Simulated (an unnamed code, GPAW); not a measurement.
# Second-order optical response of ZnF2 (model structure)

Wanted: χ(2) of ZnF2 (model structure) below and across the gap. The cell was made here by substitution or stacking, whether or not such a phase is known. The cell is first relaxed with the unnamed code.

Program: GPAW 26.7.0. Level of theory: DFT, PBE, plane-wave PAW (GPAW data sets), scalar-relativistic, independent-particle second-harmonic generation. Results are calculated unless marked as measured.

## 1. Set-up

The cell holds 3 atoms: 1 Zn and 2 F. Its edges and angles: a = 2.781 Å, b = 2.781 Å, c = 27.809 Å, α = 90.0°, β = 90.0°, γ = 90.0°. All Cl replaced by F in a single layer of ZnCl2. Vacuum lies along c. The height across the vacuum is the one that the program set for its solve, not the one typed.

## 2. Relaxation

The structure was built or cut out here, so it is relaxed before any spectrum is computed.

This step: DFT, PBE, plane-wave PAW, default files, scalar-relativistic, relaxation (unnamed code).

Input file input.yaml:

```yaml
crystal:
  lattice:
    - [2.78067485, 0.0, 0.0]
    - [0.0, 2.78067485, 0.0]
    - [0.0, 0.0, 18.6675]
  atoms:
    - { symbol: Zn, position: [0.0, 0.0, 0.5] }
    - { symbol: F, position: [0.5, 0.0, 0.55369536] }
    - { symbol: F, position: [0.0, 0.5, 0.44630464] }
  periodic: [true, true, false]
kpoints:
  mp_grid: { grid: [8, 8, 1] }
scf:
  occupations: { method: fermi_dirac, width: 0.05 }
hamiltonian:
  xc: pbe
output:
  forces: true
  stress: true
relax:
  f_tol: 0.02
  max_steps: 50
  cell: {}
```

Launch:

```console
dft run input.yaml --threads 1 --pin off --max-ram 4096MiB --backend cpu --events-out ev --progress --plain --runs-dir out
```

Numbers of over 12 decimals in the logs are rounded to 6 here.

The log of the run:

```text
[...]
--- Relaxed structure (12 steps of the walk, 12 accepted, 4 SCFs on fresh bases) ---
  F+E_penalty+E_count = -4936.71081003 eV   max|allowed force component| = 6.079e-4 eV/Å   (the final SCF, on the basis selected at the relaxed cell)
  cell:  # Å, volume = 322.5915 Å³
    - [3.405888, 0, 0]
    - [0, 3.405888, 0.0]
    - [0, 0.0, 27.809433]
  atoms:
    - { symbol: Zn, position: [0, 0, 0.335633] }
    - { symbol: F, position: [0.500000, 0, 0.368630] }
    - { symbol: F, position: [0, 0.500000, 0.302635] }
[key lines of the parts left out:]
SCF converged after 6 iterations
Free energy (F): -4936.710810 eV
Fermi energy:    -6.435438 eV
P = ½ c Tr σ = 0.0136 N/m
```

It took 83 s on 1 thread of Arm Neoverse V1, shared host; peak memory 0.43 GiB.

With the open boundary the program solves in a cell lengthened to 27.8 Å along the normal; volumes below are of that cell.

Relaxation path:

```csv
step,energy less that of the first step (eV),largest force component (eV/Å),volume (Å³)
1,0.0000,5.2939,215.03
2,-1.2569,2.5286,236.50
3,-1.7670,0.7668,259.00
4,-1.8178,0.2054,268.08
5,-1.8216,0.0745,267.87
6,-1.8237,0.0034,266.30
7*,-1.9968,0.0365,266.30
8,-2.0763,0.0454,283.82
9,-2.0896,0.0755,308.42
10,-2.0944,0.0178,305.87
11*,-2.1604,0.0014,305.87
12,-2.1652,0.0001,315.08
13,-2.1627,0.0036,320.70
14*,-2.1745,0.0006,320.70
15,-2.1736,0.0009,322.59
16*,-2.1747,0.0006,322.59
```

Relaxation steps marked * repeat the geometry before them on a plane-wave basis chosen anew for their cell, so energy and pressure can jump there.

The run keeps the 8 symmetry operations that it works with, so distortions that break them were not tested.

```
cell as run  before  after   change
      a (Å)   2.781  3.406  +22.5 %
      b (Å)   2.781  3.406  +22.5 %
```

The atoms that moved most (Å, along periodic axes as changes of fractional coordinates times the final cell, across vacuum about the mean position):

```
atom     dx     dy      dz  length
  F3  0.000  0.000   0.085   0.085
  F2  0.000  0.000  -0.085   0.085
```

The relaxed structure:

```cif
data_structure
_symmetry_space_group_name_H-M 'P 1'
_symmetry_Int_Tables_number 1
_cell_length_a 3.4059
_cell_length_b 3.4059
_cell_length_c 27.8094
_cell_angle_alpha 90.000
_cell_angle_beta 90.000
_cell_angle_gamma 90.000
_cell_volume 322.59
loop_
_atom_site_label
_atom_site_type_symbol
_atom_site_fract_x
_atom_site_fract_y
_atom_site_fract_z
_atom_site_occupancy
Zn1 Zn 0.00000 0.00000 0.33563 1
F2 F 0.50000 0.00000 0.36863 1
F3 F 0.00000 0.50000 0.30264 1
```

The relaxation ends with a largest force component of 6.1e-4 eV/Å.

## 3. Ground state

First the ground state: is it a metal or has it a gap?

This step: DFT, PBE, plane-wave PAW (GPAW data sets), scalar-relativistic, ground state (GPAW 26.7.0).

The cell differs from the one that the last finished run ended in (c 27.809 → 18.668 Å).

Input file gs.py:

```python
from ase import Atoms
from ase.dft.bandgap import bandgap
from gpaw import GPAW, PW, FermiDirac

atoms = Atoms(['Zn', 'F', 'F'],
              cell=[[3.405888391000, 0.000000000000, 0.000000000000],
                    [0.000000000000, 3.405888391000, 0.000000000000],
                    [0.000000000000, 0.000000000000, 18.667500000000]],
              scaled_positions=[[1.000000000000, 0.000000000000, 0.500000000000],
                                [0.500000000000, 1.000000000000, 0.549157149200],
                                [1.000000000000, 0.500000000000, 0.450842850800]],
              pbc=[True, True, False])
atoms.calc = GPAW(mode=PW(500), xc='PBE', kpts={'size': (7, 7, 1), 'gamma': True},
                  occupations=FermiDirac(0.05), maxiter=150, txt='gs.txt')
print('energy (eV)', atoms.get_potential_energy())
print('Fermi level (eV)', atoms.calc.get_fermi_level())
print('valence electrons', atoms.calc.get_number_of_electrons())
print('gap (eV)', bandgap(atoms.calc, output=None)[0])
print('direct gap (eV)', bandgap(atoms.calc, direct=True, output=None)[0])
atoms.calc.write('gs.gpw')
```

Launch:

```console
OMP_NUM_THREADS=1 python gs.py
```

The log of the run:

```text
__  _  _
 | _ |_)|_||  |
 |__||  | ||/\| - 26.7.0

Versions:
  Python: 3.12.14
  ASE:    3.29.0
  Numpy:  2.5.5
  Scipy:  1.18.1
  Libxc:  7.0.0

Input parameters:
  mode=PW(ecut=500.0),
  kpts=MonkhorstPack(size=(7, 7, 1), gamma=True),
  maxiter=150,
  occupations=Occupations(name='fermi-dirac', width=0.05, fixmagmom=False),
  xc=XC(name='PBE')

Diagonalizing LCAO Hamiltonian
Converting LCAO to pw mode
   .-------.
[...]
|         15 |         1.321 |     0.000 |
|         16 |         1.959 |     0.000 |

Gap: 4.418 eV
Transition (v -> c):
  (s=0, k=2, n=12, [0.14, 0.14, 0.00]) -> (s=0, k=0, n=13, [0.00, 0.00, 0.00])
Direct/indirect transitions are different
Direct gap: 4.527 eV
Transition at: (s=0, k=0, n=12, [0.00, 0.00, 0.00])
vacuum-level: 1.510  # V

--- standard output ---
energy (eV) -11.025678
Fermi level (eV) -5.099313
valence electrons 26.0
gap (eV) 4.417551
direct gap (eV) 4.526992
[key lines of the parts left out:]
Converged in 10 steps
Free energy:     -11.025678
dipole moment: (-16.408503, -16.408503, 0.000003)  # |e|*Ang
```

Numbers from this step:

```
energy                 : -11.03 eV
Fermi energy           : -5.099 eV
gap on the k-mesh      : 4.418 eV
direct gap on the mesh : 4.527 eV
electrons              : 26
```

There is a gap, 4.42 eV on this mesh (points off the mesh can give less).

## 4. Momentum matrix elements

Second-order sums need momentum matrix elements between all pairs of bands on a mesh that isn't folded by the point group.

This step: DFT, PBE, plane-wave PAW (GPAW data sets), scalar-relativistic, bands at fixed density, momentum matrix elements (GPAW 26.7.0).

Input file nlo.py:

```python
from ase.dft.bandgap import bandgap
from gpaw import GPAW, FermiDirac
from gpaw.nlopt.matrixel import make_nlodata

calc = GPAW('gs.gpw').fixed_density(kpts={'size': (14, 14, 1), 'gamma': True}, nbands=35, convergence={'bands': 29},
                                    occupations=FermiDirac(0.001), symmetry={'point_group': False, 'time_reversal': True}, txt='nlo.txt')
print('gap (eV)', bandgap(calc, output=None)[0])
print('direct gap (eV)', bandgap(calc, direct=True, output=None)[0])
print('top band over the Fermi level (eV)', min(calc.get_eigenvalues(kpt=k)[28] for k in range(len(calc.get_ibz_k_points()))) - calc.get_fermi_level())
calc.write('nlo.gpw', mode='all')
make_nlodata('nlo.gpw', ni=1, nf=29).write('mml.npz')
```

Launch:

```console
OMP_NUM_THREADS=1 python nlo.py
```

The log of the run:

```text
Diagonalizing LCAO Hamiltonian
Converting LCAO to pw mode
convergence criteria:
- Maximum integral of absolute [eigenst]ate change: 4e-08 eV^2 / valence electron
maximum number of iterations: 150

SCF iterations
|iter     |      energy | eigst |  dens |
|iter:   1||             | +2.99 |       |
|iter:   2||             | +2.18 |       |
|iter:   3||             | +1.11 |       |
[...]
|iter:  12||             | -6.44 |       |
|iter:  13||             | -7.11 |       |
|iter:  14||             | -7.73c|       |
SCF steps: 14
  __  _  _
 | _ |_)|_||  |
[...]
Versions:
  Python: 3.12.14
  ASE:    3.29.0
  Numpy:  2.5.5
  Scipy:  1.18.1
  Libxc:  7.0.0

Input parameters:
  mode=PW(ecut=500.0),
  convergence={'bands': 29},
  gpts=array([18, 18, 98]),
  kpts=MonkhorstPack(size=(14, 14, 1), gamma=True),
  maxiter=150,
  nbands=35,
  occupations=Occupations(name='fermi-dirac', width=0.001, fixmagmom=False),
  parallel={},
  symmetry=Symmetry(point_group=False),
  xc=XC(name='PBE')

--- standard output ---
gap (eV) 4.417551
direct gap (eV) 4.526992
top band over the Fermi level (eV) 13.597640
Calculating momentum matrix elements for spin channel 0.
```

## 5. Second-harmonic generation

The second-order response, which needs sums over three bands.

This step: DFT, PBE, plane-wave PAW (GPAW data sets), scalar-relativistic, independent-particle second-harmonic generation (GPAW 26.7.0).

Input file shg.py:

```python
import numpy as np
from gpaw.mpi import world
from gpaw.nlopt.basic import NLOData
from gpaw.nlopt.shg import get_shg

nlodata = NLOData.load('mml.npz', comm=world)
w = np.linspace(0.05, 6, 121)
for pol in ['xxz', 'zxx']:
    x = get_shg(nlodata, freqs=w, eta=0.05, pol=pol, eshift=0, gauge='lg', out_name=f'shg_{pol}.npy')
    np.savetxt(f'shg_{pol}.txt', np.c_[w, x[1].real * 1e12, x[1].imag * 1e12], fmt='%.5g', header='eV, Re and Im chi(2) in pm/V')
```

Launch:

```console
OMP_NUM_THREADS=1 python shg.py
```

The log of the run:

```text

--- standard output ---
Calculating SHG spectrum (in 1 cores).
Calculation in the lg gauge for element xxz.

Calculating SHG spectrum (in 1 cores).
Calculation in the lg gauge for element zxx.
```

This step gave:

| Item | Value |
| --- | --- |
| largest chi(2) component at low energy | 0.6621 nm pm/V |
| largest chi(2) at a resonance | 22.29 nm pm/V |

Sum at mesh points, not converged in k. |χ(2)(−2ω;ω,ω)| against pump photon energy; values in nm pm/V:

```csv
pump photon energy (eV),xxz,zxx
0.25,0.667,0.150
0.50,0.682,0.158
0.75,0.709,0.172
1.00,0.751,0.194
1.25,0.815,0.227
1.50,0.912,0.278
1.75,1.07,0.359
2.00,1.39,0.499
2.25,2.50,1.58
2.50,2.09,2.32
2.75,0.865,1.78
3.00,1.35,1.87
3.25,1.94,0.619
3.50,2.65,1.40
3.75,5.69,1.18
4.00,7.08,5.09
4.25,11.8,7.16
4.50,17.7,4.45
4.75,6.63,4.53
5.00,1.68,1.59
5.25,4.25,3.50
5.50,1.49,3.02
5.75,3.56,3.37
6.00,1.55,4.20
```

## 6. Outcome

| Item | Value |
| --- | --- |
| largest chi(2) component at low energy (second-harmonic generation, xxz) | 0.662 nm pm/V |

The largest component at low energy is 0.662 nm pm/V; the highest resonance of the components run reaches 22 nm pm/V on the program's fine grid, a height that hangs on mesh and broadening. Heights and fine structure depend on the k-mesh and the broadening typed. These are independent-particle sums without local fields or excitons, and a gap that is too small makes χ(2) too large. The scripts print values over the cell's volume; the tables give them times the cell height, 1.87 nm. Far below the gap xxz and zxx should agree (Kleinman symmetry); they don't here, so these values are doubtful. Besides steps told in other documents, this task had 1 run with a known fault of program or setting; those not told in a step above aren't shown.

[Machine, clock and banner lines and Python warnings are left out of the logs.]

[Logs are printed without paths, hosts, clocks, repeated set-up lines and the standing remarks that a program may print on its own settings, such as how far it seeks lower states.]

[Hosts, paths, dates, database ids (printed as entryN), source tags and the programs' standing remarks are cut or masked in the printed files.]
